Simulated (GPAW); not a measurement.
# SiO2 (Quartz): what the settings do to the optical spectrum

Aim: to see which settings the spectrum of SiO2 (Quartz) depends on, and what each costs.

Main program and level: GPAW 26.7.0; DFT, PBE, plane-wave PAW (GPAW data sets), scalar-relativistic, RPA, optical limit.

Most raw output is cut from this account.

## Step 1: The structure

Symmetry: P3_121, No. 152, trigonal system. Conventional cell: a = 4.916 Å, b = 4.916 Å, c = 5.409 Å, α = 90.00°, β = 90.00°, γ = 120.00°. Nearest to Si lie 4 O at 1.61 Å. Nearest to O lie 2 Si at 1.61 Å. Farther neighbours and most contacts between anions are not listed.

Coordinates:

```
Si O
1.0
     4.91580    0.00000    0.00000
    -2.45790    4.25721    0.00000
     0.00000    0.00000    5.40910
Si O
3 6
Direct
  0.46970 0.46970 0.00000
  0.00000 0.53030 0.66667
  0.53030 0.00000 0.33333
  0.85380 0.26800 0.45233
  0.73200 0.58580 0.78567
  0.41420 0.14620 0.11900
  0.26800 0.85380 0.54767
  0.58580 0.73200 0.21433
  0.14620 0.41420 0.88100
```

## Step 2: Ground state

First the ground state: is it a metal or has it a gap?

This step: DFT, PBE, plane-wave PAW (GPAW data sets), scalar-relativistic, ground state (GPAW 26.7.0).

gs.py

```python
from ase import Atoms
from ase.dft.bandgap import bandgap
from gpaw import GPAW, PW, FermiDirac

atoms = Atoms(['Si', 'Si', 'Si', 'O', 'O', 'O', 'O', 'O', 'O'],
              cell=[[4.915800000000, 0.000000000000, 0.000000000000],
                    [-2.457900000000, 4.257207679900, 0.000000000000],
                    [0.000000000000, 0.000000000000, 5.409100000000]],
              scaled_positions=[[0.469700000000, 0.469700000000, 0.000000000000],
                                [0.000000000000, 0.530300000000, 0.666666666700],
                                [0.530300000000, 0.000000000000, 0.333333333300],
                                [0.853800000000, 0.268000000000, 0.452333333300],
                                [0.732000000000, 0.585800000000, 0.785666666700],
                                [0.414200000000, 0.146200000000, 0.119000000000],
                                [0.268000000000, 0.853800000000, 0.547666666700],
                                [0.585800000000, 0.732000000000, 0.214333333300],
                                [0.146200000000, 0.414200000000, 0.881000000000]],
              pbc=[True, True, True])
atoms.calc = GPAW(mode=PW(550), xc='PBE', kpts={'size': (6, 6, 5), 'gamma': True},
                  occupations=FermiDirac(0.05), maxiter=150, txt='gs.txt')
print('energy (eV)', atoms.get_potential_energy())
print('Fermi level (eV)', atoms.calc.get_fermi_level())
print('valence electrons', atoms.calc.get_number_of_electrons())
print('gap (eV)', bandgap(atoms.calc, output=None)[0])
print('direct gap (eV)', bandgap(atoms.calc, direct=True, output=None)[0])
atoms.calc.write('gs.gpw')
```

Started as:

```sh
$ OMP_NUM_THREADS=1 python gs.py
```

Run time: 1.8 min. Hardware: 1 thread of Arm Neoverse V1, shared host; peak memory 0.31 GiB.

This step gave:

* energy: -70.3478 eV
* Fermi energy: 2.684 eV
* gap on the k-mesh: 6.017 eV
* direct gap on the mesh: 6.335 eV
* electrons: 48

There is a gap, 6.02 eV on this mesh (points off the mesh can give less), so no carriers' term is needed.

## Step 3: Bands for the response

The response needs many more empty bands than the density does.

This step: DFT, PBE, plane-wave PAW (GPAW data sets), scalar-relativistic, bands at fixed density (GPAW 26.7.0).

nscf.py

```python
from ase.dft.bandgap import bandgap
from gpaw import GPAW, FermiDirac

calc = GPAW('gs.gpw').fixed_density(kpts={'size': (6, 6, 5), 'gamma': True}, nbands=72, convergence={'bands': 66},
                                    occupations=FermiDirac(0.001), txt='nscf.txt')
print('gap (eV)', bandgap(calc, output=None)[0])
print('direct gap (eV)', bandgap(calc, direct=True, output=None)[0])
print('top band over the Fermi level (eV)', min(calc.get_eigenvalues(kpt=k)[65] for k in range(len(calc.get_ibz_k_points()))) - calc.get_fermi_level())
calc.write('full.gpw', mode='all')
```

Started as:

```sh
$ OMP_NUM_THREADS=1 python nscf.py
```

The job ended after 8.4 min (1 thread; peak memory 0.46 GiB).

## Step 4: Dielectric function, RPA

Local fields let the induced charge screen the field inside the cell, which as a rule lowers ε, most along directions where the density is uneven.

This step: DFT, PBE, plane-wave PAW (GPAW data sets), scalar-relativistic, RPA, optical limit (GPAW 26.7.0).

df.py

```python
from gpaw.response.df import DielectricFunction

df = DielectricFunction('full.gpw', frequencies={'type': 'nonlinear', 'domega0': 0.03, 'omega2': 8},
                        ecut=50,
                        eta=0.12,
                        nbands=66,
                        txt='df.txt')
for direction in ['x', 'z']:
    df.get_dielectric_function(xc='RPA', direction=direction, filename=f'df_{direction}.csv')
```

Started as:

```sh
$ OMP_NUM_THREADS=1 python df.py
```

Run time: 57 s. Hardware: 1 thread; peak memory 0.39 GiB.

Numbers from this step:

```
electronic dielectric constant ε∞, mean over x, y and z (by symmetry where fewer were run) : 2.319
```

Sum at mesh points, not converged in k; values under the direct gap are tails of Lorentzian lines. Table of Im ε by photon energy; read off at these points:

```
photon energy (eV)    E ∥ x    E ∥ z
              0.00        0        0
              0.50   9.7e-4  0.00101
              1.00  0.00197  0.00205
              1.50  0.00301  0.00315
              2.00  0.00414  0.00433
              2.50  0.00539  0.00564
              3.00  0.00681  0.00712
              3.50  0.00846  0.00886
              4.00   0.0104   0.0110
              4.50   0.0129   0.0136
              5.00   0.0161   0.0170
              5.50   0.0205   0.0216
              6.00   0.0272   0.0285
              6.50   0.0406   0.0405
              7.00   0.0714   0.0689
              7.50    0.243    0.241
              8.00    0.600    0.760
              8.50    0.695    0.703
              9.00     1.28     1.61
              9.50     1.95     2.55
              9.68     2.23     3.07
             10.00     2.71     2.81
             10.50     2.95     2.33
             11.00     2.37     2.27
             11.50     1.95     1.78
             12.00     1.80     2.07
             12.50     1.89     1.77
             13.00     1.89     2.06
             13.50     1.86     1.80
```

The Im ε (E ∥ x) has its highest peak at 10.4 eV. 

## Step 5: ALDA kernel with scissors of 2 eV

The adiabatic LDA kernel adds short-range exchange and correlation to the response; in crystals it binds no excitons.

This step: DFT, PBE, plane-wave PAW (GPAW data sets), scalar-relativistic, linear-response TDDFT with the ALDA kernel, optical limit (GPAW 26.7.0).

Edit df.py of step 4 so:

```diff
@@ -6,4 +6,5 @@
                         nbands=66,
+                        eshift=2,
                         txt='df.txt')
 for direction in ['x', 'z']:
-    df.get_dielectric_function(xc='RPA', direction=direction, filename=f'df_{direction}.csv')
+    df.get_dielectric_function(xc='ALDA', direction=direction, filename=f'df_{direction}.csv')
```

Started as:

```sh
$ OMP_NUM_THREADS=1 python df.py
```

It took 72 s on 1 thread; peak memory 0.75 GiB.

Numbers from this step:

| Property | Result |
| --- | --- |
| electronic dielectric constant ε∞, mean over x, y and z (by symmetry where fewer were run) | 2.198 |

The Im ε, E ∥ x has structure finer than the step of the table below, so its rows give means over 0.5 eV, whole bins alone (the curve runs from 0 to 14.0 eV). Peaks (eV: height): base run 10.45: 3.02; ALDA kernel with scissors of 2 eV 12.42: 3.13.

The runs together, line E ∥ x. The Im ε, E ∥ x by photon energy; means over each step:

```
photon energy (eV)  base run  ALDA kernel with scissors of 2 eV
               0.5    9.7e-4                             6.3e-4
               1.0   0.00197                            0.00128
               1.5   0.00302                            0.00194
               2.0   0.00415                            0.00264
               2.5   0.00540                            0.00339
               3.0   0.00682                            0.00420
               3.5   0.00847                            0.00510
               4.0    0.0105                            0.00611
               4.5    0.0129                            0.00727
               5.0    0.0162                            0.00863
               5.5    0.0206                             0.0102
               6.0    0.0275                             0.0122
               6.5    0.0417                             0.0147
               7.0    0.0745                             0.0180
               7.5     0.217                             0.0226
               8.0     0.577                             0.0297
               8.5     0.791                             0.0445
               9.0      1.28                             0.0784
               9.5      1.98                              0.224
              10.0      2.61                              0.603
              10.5      2.87                              0.821
              11.0      2.35                               1.35
              11.5      1.96                               2.10
              12.0      1.82                               2.75
              12.5      1.89                               2.95
              13.0      1.89                               2.37
              13.5      1.88                               2.03
```

ε∞ goes from 2.32 to 2.20, at about the same cost with the bands' step included (this step alone took 72 s, against 57 s). Kernel and scissors change together here, so their effects are mixed.

## Step 6: What came out

```json
{
 "electronic dielectric constant ε∞, mean over x, y and z (by symmetry where fewer were run) (RPA)": "2.32"
}
```

In words: ε∞ moves in “ALDA kernel with scissors of 2 eV” (-5 %). On the mesh the gap is 6.02 eV and the least direct gap 6.33 eV, so on this mesh the band edges lie at different points. In the base spectrum excitons and phonon-assisted transitions are missing; PBE gaps are as a rule too small, which pulls the onset down and ε∞ up. In this version of GPAW the matrix elements of the optical limit are incomplete, which can lower ε − 1 by up to a tenth where first-row anions or d states rule, and shift it by more in d metals. In the base run the sum runs over mesh points 0.25 Å⁻¹ apart with no interpolation, so peaks are partly noise of the mesh and static values carry its error.

[Machine, clock and banner lines and Python warnings are left out of the logs.]

[Logs are printed without paths, hosts, clocks, repeated set-up lines and the standing remarks that a program may print on its own settings, such as how far it seeks lower states.]

[Hosts, paths, dates, database ids (printed as entryN), source tags and the programs' standing remarks are cut or masked in the printed files.]
